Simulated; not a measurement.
# Quasiparticle gap of Te2Mo (P6_3/mmc), part 2 of 3

Aim: the quasiparticle gap of Te2Mo (P6_3/mmc), starting from PBE.

PBE, then G0W0 on it, plane waves, PAW. Known limits of the many-body steps: finite bands, screening cutoff and k mesh; no spin-orbit coupling in G0W0.

So far. Step 2 (Bands along the symmetry lines): Over mesh and path the gap is 0.710 eV, from k = Γ to k = (0.200, 0.200, 0.000). The least direct gap found is 1.041 eV, at k = (0.333, 0.333, 0.000). On the 12×12×2 mesh alone the same run gives 0.760 eV, so that mesh misses an edge of PBE: 0.760 − 0.710 = +0.050 eV.

## 3. G0W0 on the 6×6×2 mesh

G0W0 replaces the xc potential by a self-energy built once from the orbitals of the start. Levels are corrected in the window of bands that the input names, at points of the mesh.

This step: G0W0 on PBE, plane waves, PAW.

input.yaml

```yaml
crystal:
  lattice:
    - [3.5182, 0.0, 0.0]
    - [-1.7591, 3.0468505756, 0.0]
    - [0.0, 0.0, 13.9736]
  atoms:
    - { symbol: Te, position: [0.3333333333, 0.6666666667, 0.621] }
    - { symbol: Te, position: [0.6666666667, 0.3333333333, 0.121] }
    - { symbol: Te, position: [0.3333333333, 0.6666666667, 0.879] }
    - { symbol: Te, position: [0.6666666667, 0.3333333333, 0.379] }
    - { symbol: Mo, position: [0.3333333333, 0.6666666667, 0.25] }
    - { symbol: Mo, position: [0.6666666667, 0.3333333333, 0.75] }
kpoints:
  mp_grid: { grid: [6, 6, 2] }
hamiltonian:
  xc: pbe
  pseudopotentials: { kind: paw, source: dft }
scf:
  occupations: { method: fixed }
gw:
  n_empty_bands: 2519
  ecut_chi: 380
  qp_bands: [v2, c2]
  qp_kpoints: band_edges
  screening: { model: contour_deformation }
```

On the command line:

```sh
$ dft run input.yaml --threads 4 --pin off --max-ram 138240MiB --backend cuda --events-out ev --progress --plain --runs-dir out --devices 1 --max-vram 26GiB
```

Numbers of over 12 decimals in the logs are rounded to 6 here.

The log of the run:

```text
GPUs: using 1 of 1 available (devices: 1).
[...]
GPU FFT provider: cuFFT
GPU libraries: cuBLAS 13.8.2, cuFFT 12.4.0, cuSOLVER 12.3.4
Crystal: 6 atoms, lattice volume = 149.789 Å³
Basis set: ecut = 640 eV, 5559 PW (Γ)
Bands: 56, of which v1, the nominal top of the filled ones, is band 46 counted from 1 (45 counted from 0)
Symmetry: 24 space group operations
[...]
k-points: 14 of 72
[...]
GPU buffer pool allocated for 108000 grid points (all kernels)
[...]
SCF iter   1: F=—  HF=-37846.277984 eV  |F-HF|=—  |Δ(HF+E_count)|=         —  Δρ=5.47e-2  dr2=6.32e0  ethr=3.10e-3  ⟨swp⟩=5.4  Hψ=2591  notcnv=0  defer=79
[...]
SCF iter  10: F=-37844.803715 eV  HF=-37844.803715 eV  |F-HF|=1.67e-10  |Δ(HF+E_count)|=   8.37e-9  Δρ=1.11e-6  dr2=1.65e-9  ethr=1.09e-10  ⟨swp⟩=3.0  Hψ=1665  notcnv=0
SCF 1 converged in 10 iterations: F = -37844.803715 eV  dr2 = 1.65e-9
[...]
NSCF: frozen V_eff on 14 k-points
the band table was solved once the SCF had ended and its energy, with any forces and stress, was formed, with the checks that follow a solve (3237 applications of the Hamiltonian). They found nothing against the state; the energy, forces and stress were not computed again (output.eigenvalues in the input reference)
[...]
G₀W₀ screening: q 1/14
[... further progress lines ...]
SCF converged after 10 iterations
Free energy (F): -37844.803715 eV
[...]
Internal energy: -37844.803715 eV  (E = F + TS)
E sigma→0 (E₀):  -37844.803715 eV
Fermi energy:    13.093940 eV
[...]
--- Band table (eV; the first three rows and the last of 14) ---
  k-point 0: bands = [... 42 lower, 12.0802, 12.0802, 12.7701, 13.0939, 15.9974, 15.9974, 16.1303, 16.1303, ... 6 higher]
  k-point 1: bands = [... 42 lower, 12.0626, 12.0626, 13.0126, 13.0126, 16.0352, 16.0352, 16.0352, 16.0352, ... 6 higher]
  k-point 2: bands = [... 42 lower, 11.8665, 12.1046, 12.6492, 12.8110, 14.8984, 15.1656, 15.1925, 15.4341, ... 6 higher]
  k-point 13: bands = [... 42 lower, 11.0994, 11.0994, 12.8843, 12.8843, 14.0741, 14.0741, 14.7211, 14.7211, ... 6 higher]
--- G₀W₀: contour deformation, 8 samples at zero and on the imaginary axis and 1 off it, 72 q-points, 2519 empty bands' worth ---
  eigenvalues of the whole cell's RPA ε∞ on this k-mesh (on a slab, of 1 + 4πα/V) = 10.6345, 19.4248, 19.4248; static W/v taken at q = 0 is 0.054606
  bands read: the sum over 2565 bands ends inside a degenerate multiplet in 7 slots, whose members it reads at an even weight; the widest, k=1: bands 2565 to 2566 (counted from 1) at 1/2 each
  gw.qp_kpoints: band_edges: 13 of 14 stored k-points solved, in 1 pass; an edge of the gap read off the rows below is read off those points alone
    valence top: of the k-points left out ik 5 came nearest to being solved in a further pass, in band 45 (counted from 1, as in the quasiparticle table): it holds the edge there only if its correction is more favourable than any solved in that band by at least 0.770 eV; those differ by 0.418 eV
    conduction bottom: of the k-points left out ik 5 came nearest to being solved in a further pass, in band 47 (counted from 1, as in the quasiparticle table): it holds the edge there only if its correction is more favourable than any solved in that band by at least 0.463 eV; those differ by 0.229 eV
    ik  band        ε_KS         Σx   Σc(E_QP)       V_xc       Z   E_QP_lin       E_QP  E_QP is
     0    45     12.7701   -16.2160     0.8264   -14.6944  0.7654    12.0636    12.0749  root
     0    46     13.0939   -18.8278    -0.0265   -18.5227  0.7190    12.7606    12.7623  root
     0    47     15.9974   -12.6040    -4.4005   -16.8032  0.7287    15.7973    15.7960  root
     0    48     15.9974   -12.6040    -4.4005   -16.8032  0.7287    15.7973    15.7960  root
     1    45     13.0126   -18.2127     0.1928   -17.6107  0.7290    12.6006    12.6035  root
     1    46     13.0126   -18.2127     0.1928   -17.6107  0.7290    12.6006    12.6035  root
     1    47     16.0352   -12.5779    -4.4262   -16.7943  0.7260    15.8268    15.8254  root
     1    48     16.0352   -12.5779    -4.4262   -16.7943  0.7260    15.8268    15.8254  root
     2    45     12.6492   -18.6373     0.3069   -17.9977  0.7172    12.3141    12.3164  root
     2    46     12.8110   -16.2920     0.7500   -14.8651  0.7659    12.1242    12.1341  root
     2    47     14.8984   -13.0667    -4.3357   -17.2358  0.7228    14.7327    14.7318  root
     2    48     15.1656   -13.5299    -4.4103   -17.8544  0.7379    15.0799    15.0797  root
     3    45     12.6952   -17.8967     0.4419   -17.0162  0.7322    12.2525    12.2566  root
     3    46     12.6952   -17.8967     0.4419   -17.0162  0.7322    12.2525    12.2566  root
     3    47     15.0543   -13.2809    -4.3775   -17.5074  0.7230    14.9041    14.9034  root
     3    48     15.0543   -13.2809    -4.3775   -17.5074  0.7230    14.9041    14.9034  root
     4    45     12.1937   -17.8877     0.8681   -16.5515  0.7280    11.7187    11.7257  root
     4    46     12.3395   -18.2387     0.7146   -17.0888  0.7272    11.8989    11.9044  root
     4    47     14.2134   -14.0352    -4.3487   -18.3227  0.7135    14.1523    14.1521  root
     4    48     14.5903   -14.3774    -4.2603   -18.5352  0.7122    14.4881    14.4878  root
     6    45     12.4919   -16.5331     0.7842   -15.1431  0.7532    11.8766    11.8861  root
     6    46     12.7811   -16.9971     0.6087   -15.8045  0.7544    12.1900    12.1973  root
     6    47     14.3620   -16.0711    -4.5521   -20.6422  0.6930    14.3810    14.3810  root
     6    48     14.4208   -15.8022    -4.5849   -20.3911  0.6943    14.4247    14.4247  root
     7    45     12.6353   -16.7550     0.6945   -15.4657  0.7540    12.0322    12.0405  root
     7    46     12.6353   -16.7550     0.6945   -15.4657  0.7540    12.0322    12.0405  root
     7    47     14.3863   -15.9526    -4.5675   -20.5332  0.6936    14.3994    14.3994  root
     7    48     14.3863   -15.9526    -4.5675   -20.5332  0.6936    14.3994    14.3994  root
     8    45     12.2685   -18.9616     0.6531   -18.0173  0.7023    11.9745    11.9772  root
     8    46     12.4179   -19.0980     0.5733   -18.2053  0.7097    12.0956    12.0984  root
     8    47     13.9201   -13.0987    -3.8537   -16.8334  0.7331    13.8012    13.8010  root
     8    48     14.6639   -13.5628    -4.3245   -17.7696  0.7169    14.5466    14.5462  root
     9    45     12.3718   -18.9425     0.6180   -17.9959  0.7100    12.0400    12.0431  root
     9    46     12.3718   -18.9425     0.6180   -17.9959  0.7100    12.0400    12.0431  root
     9    47     14.2135   -13.5426    -4.0221   -17.4655  0.7305    14.1145    14.1142  root
     9    48     14.2135   -13.5426    -4.0221   -17.4655  0.7305    14.1145    14.1142  root
    10    45     12.5194   -17.6177     0.3677   -16.9062  0.7169    12.1727    12.1756  root
    10    46     12.7054   -18.1791     0.2568   -17.5783  0.7183    12.3589    12.3614  root
    10    47     14.1366   -14.2230    -4.1854   -18.3481  0.7135    14.0763    14.0762  root
    10    48     14.5899   -15.7206    -4.7953   -20.4945  0.6858    14.5685    14.5685  root
    11    45     12.6121   -17.9285     0.3104   -17.2771  0.7173    12.2685    12.2711  root
    11    46     12.6121   -17.9285     0.3104   -17.2771  0.7173    12.2685    12.2711  root
    11    47     14.3799   -14.5672    -4.3401   -18.8437  0.7085    14.3164    14.3163  root
    11    48     14.3799   -14.5672    -4.3401   -18.8437  0.7085    14.3164    14.3163  root
    12    45     12.7882   -17.8470     0.0357   -17.5290  0.7115    12.5045    12.5060  root
    12    46     13.0275   -18.5645    -0.1642   -18.4559  0.7110    12.7536    12.7547  root
    12    47     14.0672   -15.3402    -4.3273   -19.6442  0.7011    14.0439    14.0439  root
    12    48     14.0672   -15.3402    -4.3273   -19.6442  0.7011    14.0439    14.0439  root
    13    45     12.8843   -18.0638    -0.0642   -17.8509  0.7120    12.6058    12.6071  root
    13    46     12.8843   -18.0638    -0.0642   -17.8509  0.7120    12.6058    12.6071  root
    13    47     14.0741   -15.3351    -4.3307   -19.6410  0.7012    14.0493    14.0493  root
    13    48     14.0741   -15.3351    -4.3307   -19.6410  0.7012    14.0493    14.0493  root
```

Wall time 11 min (1 × NVIDIA H100 80GB HBM3 (shared by 3 runs) with 4 threads of AMD EPYC 7R13 (Zen 3), shared host); peak memory 19 GiB.

Numbers from this step:

```
bands summed                                    : 2565
RPA ε∞ on this mesh (eigenvalues)               : 10.63, 19.42, 19.42
plane waves in the screening matrix             : 2541
q-points in the mesh                            : 72
G0W0 gap over the corrected points              : 1.039 eV
k of the valence top                            : 0, 0, 0
k of the conduction bottom                      : 0.1667, 0.1667, 0
starting gap on the mesh                        : 0.8261 eV
Z at the valence top                            : 0.7190
Z at the conduction bottom                      : 0.7331
least direct G0W0 gap over the corrected points : 1.289 eV
```

Over 13 of 14 irreducible mesh points the G0W0 gap is 1.039 eV, from k = Γ to k = (0.167, 0.167, 0.000). The PBE gap of this run on the mesh is 0.826 eV. The two states that bound the G0W0 gap lie that far apart at the start, so the correction of the gap is 1.039 − 0.826 = +0.213 eV. The start of this run differs from the step before in mesh (12×12×2 and 6×6×2), files (soft_1 PAW and hard PAW) and plane-wave cutoff (420 eV and 640 eV).

Labels follow the order of the start: v1 is the top filled band, c1 the lowest empty one; levels that stay degenerate share a row, the window can cut a multiplet, doubted levels are not marked in this list, bands outside the window were not corrected, and the list may be a part of the corrected levels. The levels before and after the correction (eV, zero at the valence-band top of each column):

```
           conduction bottom  valence top
Kohn-Sham               0.83         0.00
     G0W0               1.04         0.00
```

```
                        level  occupation  energy (eV)
Kohn-Sham                Γ v2           2       -0.324
Kohn-Sham                Γ v1           2        0.000
Kohn-Sham             Γ c1-c2           0        2.903
Kohn-Sham  (0.167 0.167 0) v2           2       -0.825
Kohn-Sham  (0.167 0.167 0) v1           2       -0.676
Kohn-Sham  (0.167 0.167 0) c1           0        0.826
Kohn-Sham  (0.167 0.167 0) c2           0        1.570
     G0W0                Γ v2           2       -0.687
     G0W0                Γ v1           2        0.000
     G0W0             Γ c1-c2           0        3.034
     G0W0  (0.167 0.167 0) v2           2       -0.785
     G0W0  (0.167 0.167 0) v1           2       -0.664
     G0W0  (0.167 0.167 0) c1           0        1.039
     G0W0  (0.167 0.167 0) c2           0        1.784
```

The parts of the quasiparticle energy for the two states that bound the G0W0 gap, in eV on the run's own scale (QP = start + Σx + Σc − Vxc, with Σc at the quasiparticle energy):

```
             edge                      k  band   start       Σx      Σc      Vxc      Z      QP
      valence top                      Γ    46  13.094  −18.828  −0.026  −18.523  0.719  12.762
conduction bottom  (0.167, 0.167, 0.000)    47  13.920  −13.099  −3.854  −16.833  0.733  13.801
```

## 4. Spin-orbit coupling

This run has two-component orbitals with spin-orbit coupling.

This step: DFT, PBE with spin-orbit coupling, plane waves, PAW.

input.yaml

```yaml
crystal:
  lattice:
    - [3.5182, 0.0, 0.0]
    - [-1.7591, 3.0468505756, 0.0]
    - [0.0, 0.0, 13.9736]
  atoms:
    - { symbol: Te, position: [0.3333333333, 0.6666666667, 0.621] }
    - { symbol: Te, position: [0.6666666667, 0.3333333333, 0.121] }
    - { symbol: Te, position: [0.3333333333, 0.6666666667, 0.879] }
    - { symbol: Te, position: [0.6666666667, 0.3333333333, 0.379] }
    - { symbol: Mo, position: [0.3333333333, 0.6666666667, 0.25] }
    - { symbol: Mo, position: [0.6666666667, 0.3333333333, 0.75] }
kpoints:
  mp_grid: { grid: [12, 12, 2] }
  band_path:
    path:
      - [0.0, 0.0, 0.0]
      - [0.5, 0.0, 0.0]
      - [0.33333333, 0.33333333, 0.0]
      - [0.0, 0.0, 0.5]
      - [0.5, 0.0, 0.5]
      - [0.33333333, 0.33333333, 0.5]
      - [0.199999998, 0.199999998, 0.0]
    npoints: 1
hamiltonian:
  xc: pbe
  pseudopotentials: { kind: paw_fr, paw: { folder: "./paw" } }
scf:
  occupations: { method: fermi_dirac, width: 0.02 }
  n_extra_bands: 12
magnetization:
  noncollinear: true
  spin_orbit: true
output:
  eigenvalues: true
  write_density: true
  write_potential: true
  elf: true
  volumetric_format: npy
```

The log of the run:

```text
[...]
GPUs: using 1 of 1 available (devices: 1).
[...]
non-collinear run that drives no moment, with spin-orbit: no starting moment large enough to seed its density (crystal.atoms[].spin), no starting occupations that ask for one, no magnetisation constraint and no magnetic field, so the semilocal B_xc is pinned to zero
[...]
GPU FFT provider: cuFFT
GPU libraries: cuBLAS 13.8.2, cuFFT 12.4.0, cuSOLVER 12.3.4
Crystal: 6 atoms, lattice volume = 149.789 Å³
Basis set: ecut = 420 eV, 2909 PW (Γ)
Bands: 104, of which v1, the nominal top of the filled ones, is band 92 counted from 1 (91 counted from 0)
Symmetry: 24 space group operations + 24 with time reversal
[...]
k-points: 38 of 288
Projection manifold: j_resolved (fully-relativistic pseudo-atomic orbitals)
[...]
GPU buffer pool allocated for 55296 grid points (all kernels)
[...]
SCF iter   1: F=—  HF=-37848.461673 eV  |F-HF|=—  |Δ(HF+E_count)|=         —  Δρ=5.45e-2  dr2=6.42e0  dr2_m=0.00e0 (ungated)  ethr=3.10e-3  |M|=0.00e0 ∫|m|=0.00e0 μB  |m|>n=0.0e0 m-floor=0.0e0 τ_xc=0.0e0  β_m=0.30  ⟨swp⟩=6.9  Hψ=9233  notcnv=0
[...]
spin=Noncollinear: Resta preconditioning applied to the charge; magnetization (m_x, m_y, m_z) channels mix plain (no charge-response kernel on spin).
SCF iter   2: F=—  HF=-37847.442998 eV  |F-HF|=—  |Δ(HF+E_count)|=    1.02e0  Δρ=2.74e-2  dr2=1.57e0  dr2_m=0.00e0 (ungated)  ethr=3.10e-3  |M|=0.00e0 ∫|m|=0.00e0 μB  |m|>n=0.0e0 m-floor=0.0e0 τ_xc=0.0e0  β_m=0.40  ⟨swp⟩=2.4  Hψ=2779  notcnv=0  defer=190
[...]
SCF iter  10: F=-37847.029393 eV  HF=-37847.029393 eV  |F-HF|=9.58e-9  |Δ(HF+E_count)|=   1.71e-7  Δρ=2.45e-6  dr2=1.17e-8  dr2_m=0.00e0 (ungated)  ethr=1.09e-10  |M|=0.00e0 ∫|m|=0.00e0 μB  |m|>n=0.0e0 m-floor=0.0e0 τ_xc=0.0e0  ⟨swp⟩=9.6  Hψ=6917  notcnv=0
SCF 1 converged in 10 iterations: F = -37847.029393 eV  dr2 = 1.17e-8
[...]
SCF converged after 10 iterations
Magnetization: |M| = 0.0000 μB,  M = (+0.0000, +0.0000, +0.0000) μB
Absolute magnetization: 0.0000 μB (∫|m|)
  site 0: m = (+0.0000, +0.0000, +0.0000) μB, |m| = 0.0000 μB  (R = 1.12 Å)
  site 1: m = (+0.0000, +0.0000, +0.0000) μB, |m| = 0.0000 μB  (R = 1.12 Å)
  site 2: m = (+0.0000, +0.0000, +0.0000) μB, |m| = 0.0000 μB  (R = 1.12 Å)
  site 3: m = (+0.0000, +0.0000, +0.0000) μB, |m| = 0.0000 μB  (R = 1.12 Å)
  site 4: m = (+0.0000, +0.0000, +0.0000) μB, |m| = 0.0000 μB  (R = 1.12 Å)
  site 5: m = (+0.0000, +0.0000, +0.0000) μB, |m| = 0.0000 μB  (R = 1.12 Å)
Free energy (F): -37847.029393 eV
[...]
Internal energy: -37847.029393 eV  (E = F + TS)
E sigma→0 (E₀):  -37847.029393 eV
Fermi energy:    12.832637 eV
[...]
--- Band table (eV; the first three rows and the last of 38) ---
  k-point 0: bands = [... 88 lower, 12.1021, 12.1021, 12.4831, 12.4831, 15.0251, 15.0251, 15.1550, 15.1550, ... 8 higher]
  k-point 1: bands = [... 88 lower, 12.3872, 12.3872, 12.3872, 12.3872, 15.0646, 15.0646, 15.0646, 15.0646, ... 8 higher]
  k-point 2: bands = [... 88 lower, 12.2933, 12.2933, 12.3854, 12.3854, 14.8570, 14.8570, 14.9434, 14.9434, ... 8 higher]
  k-point 37: bands = [... 88 lower, 12.1499, 12.1499, 12.3581, 12.3581, 13.4195, 13.4195, 13.4573, 13.4573, ... 8 higher]
```

Run time: 17 s. Hardware: 1 × NVIDIA H100 80GB HBM3 (shared by 3 runs) with 4 threads; peak memory 1.4 GiB.

This step gave:

- gap: 0.6945 eV
- valence top at: Γ
- conduction bottom at: k = (0.200, 0.200, 0.000)
- least direct gap: 0.9747 eV

Over mesh and listed points the gap is 0.694 eV, from k = Γ to k = (0.200, 0.200, 0.000). The least direct gap found is 0.975 eV, at k = (0.333, 0.333, 0.000). On the 12×12×2 mesh alone the same run gives 0.744 eV, so that mesh misses an edge of PBE+SOC: 0.744 − 0.694 = +0.050 eV. PBE+SOC against PBE: 0.694 − 0.710 = −0.016 eV, with the same mesh, set of files (read in its fully relativistic form for the spin-orbit run) and cutoff, and both edges at the same k points. The spin-orbit run sees mesh and listed points alone, so its gap is an upper bound: the coupling can move an edge off these points, and the change over the zone, its sign included where it is small, is not known.

(Part 2 of 3 ends here.)

[Paths, hosts, dates, memory and timing lines, banners, echoed tables and standing remarks are left out of the program output.]

[Logs are printed without paths, hosts, clocks, repeated set-up lines and the standing remarks that a program may print on its own settings, such as how far it seeks lower states.]

[Runs of the session that timed out or met a known fault of the program may be left out.]

[Cells called generated may have been cut or substituted from an entry of the Crystallography Open Database or the Materials Project.]

[Hosts, paths, dates, database ids (printed as entryN), source tags and the programs' standing remarks are cut or masked in the printed files.]

[Where an RPA ε∞ is given, it is that of the G0W0 mesh and is not shown converged in it. Names of k-points follow the symmetry that the program found, which can be lower than the space group named. Band edges on a path are those of the sampled points; other points can move an edge, and change direct to indirect where valleys lie close.]

[Hybrid gaps are those of their k-mesh and are not shown converged in it.]
